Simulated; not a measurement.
# Deformation potentials and stress shift of the E2g Raman mode in hcp zirconium

## Problem

Hexagonal close-packed zirconium has two atoms in its cell and one Raman-active mode, the doubly degenerate E2g mode, in which neighbouring basal planes slide against each other. A Raman microscope could read the stress in a zirconium film from the position of this line, if the shift for each GPa were known. That coefficient depends on how the film is loaded, so a value for hydrostatic pressure can't simply be carried over.

The tables give frequencies computed for a crystal at rest and under small strains. On the biaxial path the crystal is strained equally along all directions of the (0001) plane and is free of stress along $c$. On the uniaxial path it is stressed along $c$ and free at the sides. A further run, under hydrostatic stress, is withheld from the fit; its negative pressure means that the crystal is pulled apart equally on all sides. The starting structure came from the Crystallography Open Database.

| quantity | symbol | value | unit | origin |
| --- | --- | --- | --- | --- |
| frequency at rest | $\omega_0$ | 63.260 | cm⁻¹ | computed [1] |
| pressure of the withheld run | $P^*$ | −3.624 | GPa | computed [1] |
| its strain along a | $\varepsilon_{xx}^*$ | 1.467 | % | computed [1] |
| its strain along c | $\varepsilon_{zz}^*$ | 1.016 | % | computed [1] |
| nominal setting of that run (volume ratio) | $x^*$ | 1.04 | – | imposed in the run |
| shift read from a spectrum | $\Delta\omega$ | 2 | cm⁻¹ | chosen condition |

[1] Computed: unnamed code, plane waves and PAW, PBEsol, linear response at the zone centre, on cells relaxed at the same level.

Rows at ±1 % on the two paths (computed: unnamed code, plane waves and PAW, PBEsol, linear response at the zone centre, on cells relaxed at the same level):

| path | ε_xx (%) | ε_zz (%) | σ (GPa, tension +) | ω (cm⁻¹) |
| --- | --- | --- | --- | --- |
| biaxial | −1.000 | 0.866 | −1.487 | 60.52 |
| biaxial | 1.000 | −0.794 | 1.539 | 66.78 |
| uniaxial | 0.342 | −1.000 | −1.310 | 64.00 |
| uniaxial | −0.345 | 1.000 | 1.215 | 62.87 |

1. Show that strain which keeps the hexagonal symmetry shifts the E2g line through two constants only, and find them from the two paths.
2. Predict the frequency in the withheld run and the shift for each GPa of pressure.
3. Find the shift for each GPa of in-plane stress in a c-plane film. What stress and strain does an upward shift of 2 cm⁻¹ stand for?

## Why two constants suffice

Let the two degenerate vibrations point along $x$ and $y$ in the basal plane. To first order, strain adds to their squared frequency a symmetric 2×2 matrix that is linear in the strain. The hexagonal symmetry allows only

$$
\delta(\omega^2)=\left[A(\varepsilon_{xx}+\varepsilon_{yy})+B\,\varepsilon_{zz}\right]\begin{pmatrix}1&0\\0&1\end{pmatrix}
+C\begin{pmatrix}\varepsilon_{xx}-\varepsilon_{yy}&2\varepsilon_{xy}\\2\varepsilon_{xy}&\varepsilon_{yy}-\varepsilon_{xx}\end{pmatrix}.
$$

The second matrix splits the line. It vanishes when $\varepsilon_{xx}=\varepsilon_{yy}$ and $\varepsilon_{xy}=0$, as on all paths used here. For a small shift, $\delta(\omega^2)=2\omega_0\,\Delta\omega$, so that

$$
\Delta\omega=a\,(\varepsilon_{xx}+\varepsilon_{yy})+b\,\varepsilon_{zz},\qquad a=\frac{A}{2\omega_0},\quad b=\frac{B}{2\omega_0}.
$$

Under strain that keeps the hexagonal symmetry, the atoms stay on positions fixed by that symmetry, so no internal relaxation is hidden in $a$ and $b$.

## The two potentials

Let $X_i$ and $Z_i$ be the changes of $\varepsilon_{xx}+\varepsilon_{yy}$ and of $\varepsilon_{zz}$ between the two rows of path $i$, and $\Delta_i$ the change of frequency. Taking the difference of rows at nearly opposite strains removes most of the quadratic terms. Then

$$
\Delta_1=aX_1+bZ_1,\qquad \Delta_2=aX_2+bZ_2 .
$$

Multiplying the first equation by $Z_2$ and the second by $Z_1$ and subtracting removes $b$. Multiplying the second by $X_1$ and the first by $X_2$ and subtracting removes $a$:

$$
a=\frac{\Delta_1Z_2-\Delta_2Z_1}{\det},\qquad b=\frac{X_1\Delta_2-X_2\Delta_1}{\det},\qquad \det=X_1Z_2-X_2Z_1 .
$$

For the biaxial path, with percent turned into fractions,

$$
X_1=\frac{2\,[1.000-(-1.000)]}{100}=0.04000,\qquad Z_1=\frac{-0.794-0.866}{100}=-0.01660,
$$

$$
\Delta_1=66.78-60.52=6.260\ \text{cm}^{-1}.
$$

For the uniaxial path,

$$
X_2=\frac{2\,(-0.345-0.342)}{100}=-0.01374,\qquad Z_2=\frac{1.000-(-1.000)}{100}=0.02000,
$$

$$
\Delta_2=62.87-64.00=-1.130\ \text{cm}^{-1}.
$$

The determinant is

$$
\det=0.04000\times0.02000-(-0.01374)(-0.01660)=5.719\times10^{-4},
$$

and the potentials are

$$
a=\frac{6.260\times0.02000-(-1.130)(-0.01660)}{5.719\times10^{-4}}=186.1\ \text{cm}^{-1},
$$

$$
b=\frac{0.04000\times(-1.130)-(-0.01374)\times6.260}{5.719\times10^{-4}}=71.36\ \text{cm}^{-1}.
$$

Both are positive: the line rises when the crystal is stretched. Most phonons do the opposite. Softening of this mode under pressure is a known peculiarity of zirconium, and the sliding of basal planes is also part of the path from the hexagonal to the body-centred cubic structure.

## Hydrostatic stress

The strains of the withheld run give

$$
\Delta\omega^*=2a\,\varepsilon_{xx}^*+b\,\varepsilon_{zz}^*
=2\times186.1\times0.01467+71.36\times0.01016
$$

$$
=5.460+0.7250=6.19\ \text{cm}^{-1}.
$$

The predicted frequency at −3.624 GPa is therefore $63.260+6.19=69.45$ cm⁻¹. For each GPa of pressure,

$$
k_P=\frac{\Delta\omega^*}{P^*}=\frac{6.19}{-3.624}=-1.71\ \text{cm}^{-1}/\text{GPa}.
$$

This is an average over the stretched range, as the linear law gives it.

## A c-plane film

A film with its $c$ axis along the normal has a free surface, hence no stress along $c$. This is the biaxial path, and its rows give the coefficient directly:

$$
k_\sigma=\frac{\Delta_1}{\sigma_2-\sigma_1}=\frac{6.260}{1.539-(-1.487)}=2.07\ \text{cm}^{-1}/\text{GPa},
$$

with tension positive. The contraction along $c$ takes away roughly a sixth of the shift that the in-plane stretch alone would cause.

An upward shift of 2 cm⁻¹ stands for

$$
\sigma=\frac{\Delta\omega}{k_\sigma}=\frac{2.000}{2.07}=0.966\ \text{GPa},
$$

$$
\varepsilon_{xx}=\frac{2.000\times[1.000-(-1.000)]}{6.260}=0.639\ \%.
$$

The film is in tension; in most materials an upward shift would signal compression. The stress and the strain hold on the computed frequency scale only. At rest the computed line lies well below the measured one, so neither figure is yet a calibrated reading of a real film.

## Test against the withheld run

| quantity | this estimate | held against | unit | estimate less reference |
| --- | --- | --- | --- | --- |
| shift under hydrostatic stress | 6.19 | 5.62 (a) | cm⁻¹ | +0.570 (+10.1 %) |

(a) Full calculation of the withheld run, as in [1].

The reference is a full calculation at the same level. It tests the linear two-constant law, not the functional. The law gives the right sign and overshoots by a tenth.

Curvature is the natural suspect, since the withheld strains are of the same order as those of the fit or larger. On the biaxial path the shifts from rest are roughly +3.5 cm⁻¹ in tension and −2.7 cm⁻¹ in compression; on the uniaxial path they are roughly −0.4 and +0.7 cm⁻¹. Both paths thus curve upwards, which by itself would make the linear prediction too small. But a quadratic term in the product $(\varepsilon_{xx}+\varepsilon_{yy})\,\varepsilon_{zz}$ changes sign between these paths, where the two strains oppose each other, and hydrostatic stress, where they agree. A negative coefficient of this product would account for both observations. Full calculations at smaller hydrostatic strains confirm that curvature is the cause: close to rest the two constants give the change of frequency to within a few percent, and on further stretching the line rises less than in proportion to the strain.

The miss does not pass directly to $k_\sigma$, which needs neither $a$ nor $b$. The biaxial shifts above do show that, over the full ±1 % of strain, the film coefficient is about a tenth larger in tension and a tenth smaller in compression than its mean.

## What limits the accuracy

For the film, the main known weakness is the computed frequency scale: the rest frequency lies well below the measured Raman line of zirconium. Part of the gap comes from the cell, which relaxed to a smaller volume than that of the database structure, and this line falls when the crystal shrinks. The runs used here do not show where the rest of the gap comes from. The test above cannot reveal it, because both sides of that test come from the same level of calculation. Since $\Delta\omega=\delta(\omega^2)/(2\omega_0)$, the coefficient $k_\sigma$ varies as $1/\omega_0$ if the response of $\omega^2$ to stress is held fixed. On that assumption the computed $k_\sigma$ is too large, and the stress read with it too small. With a rest frequency higher by a third, for example, $k_\sigma$ would fall by a quarter and the stress inferred from a given shift would rise by a third. But the response of $\omega^2$ to stress is itself computed and unchecked, so the true error in $k_\sigma$ may differ from this in size and even in sign. The same reservation applies to $a$, $b$ and $k_P$. The coefficient therefore needs calibration on a film of known stress before it is used for measurement.

Of the two potentials, $b$ is the less certain, because it rests on the small change $\Delta_2$. From $\partial b/\partial\Delta_2=X_1/\det$, an error of 0.1 cm⁻¹ in $\Delta_2$ moves $b$ by about a tenth, but $a$ by less than 2 %.

Wall times in the study that this comes from, which may hold more runs than are used here (PBEsol, Zr, 2 atoms, k-mesh 15×15×8, cutoff 420 eV), on shared hosts:

| run | hardware | runs | wall time |
| --- | --- | --- | --- |
| cell relaxation | 4 threads of Arm Neoverse V1 | 18 | 5.3 to 17 s each |
| DFPT phonons | 4 threads of Arm Neoverse V1 | 17 | 18 to 26 s each |
| cell relaxation | 4 threads of Arm Neoverse N1 | 11 | 6.1 to 13 s each |
| DFPT phonons | 4 threads of Arm Neoverse N1 | 10 | 27 to 31 s each |
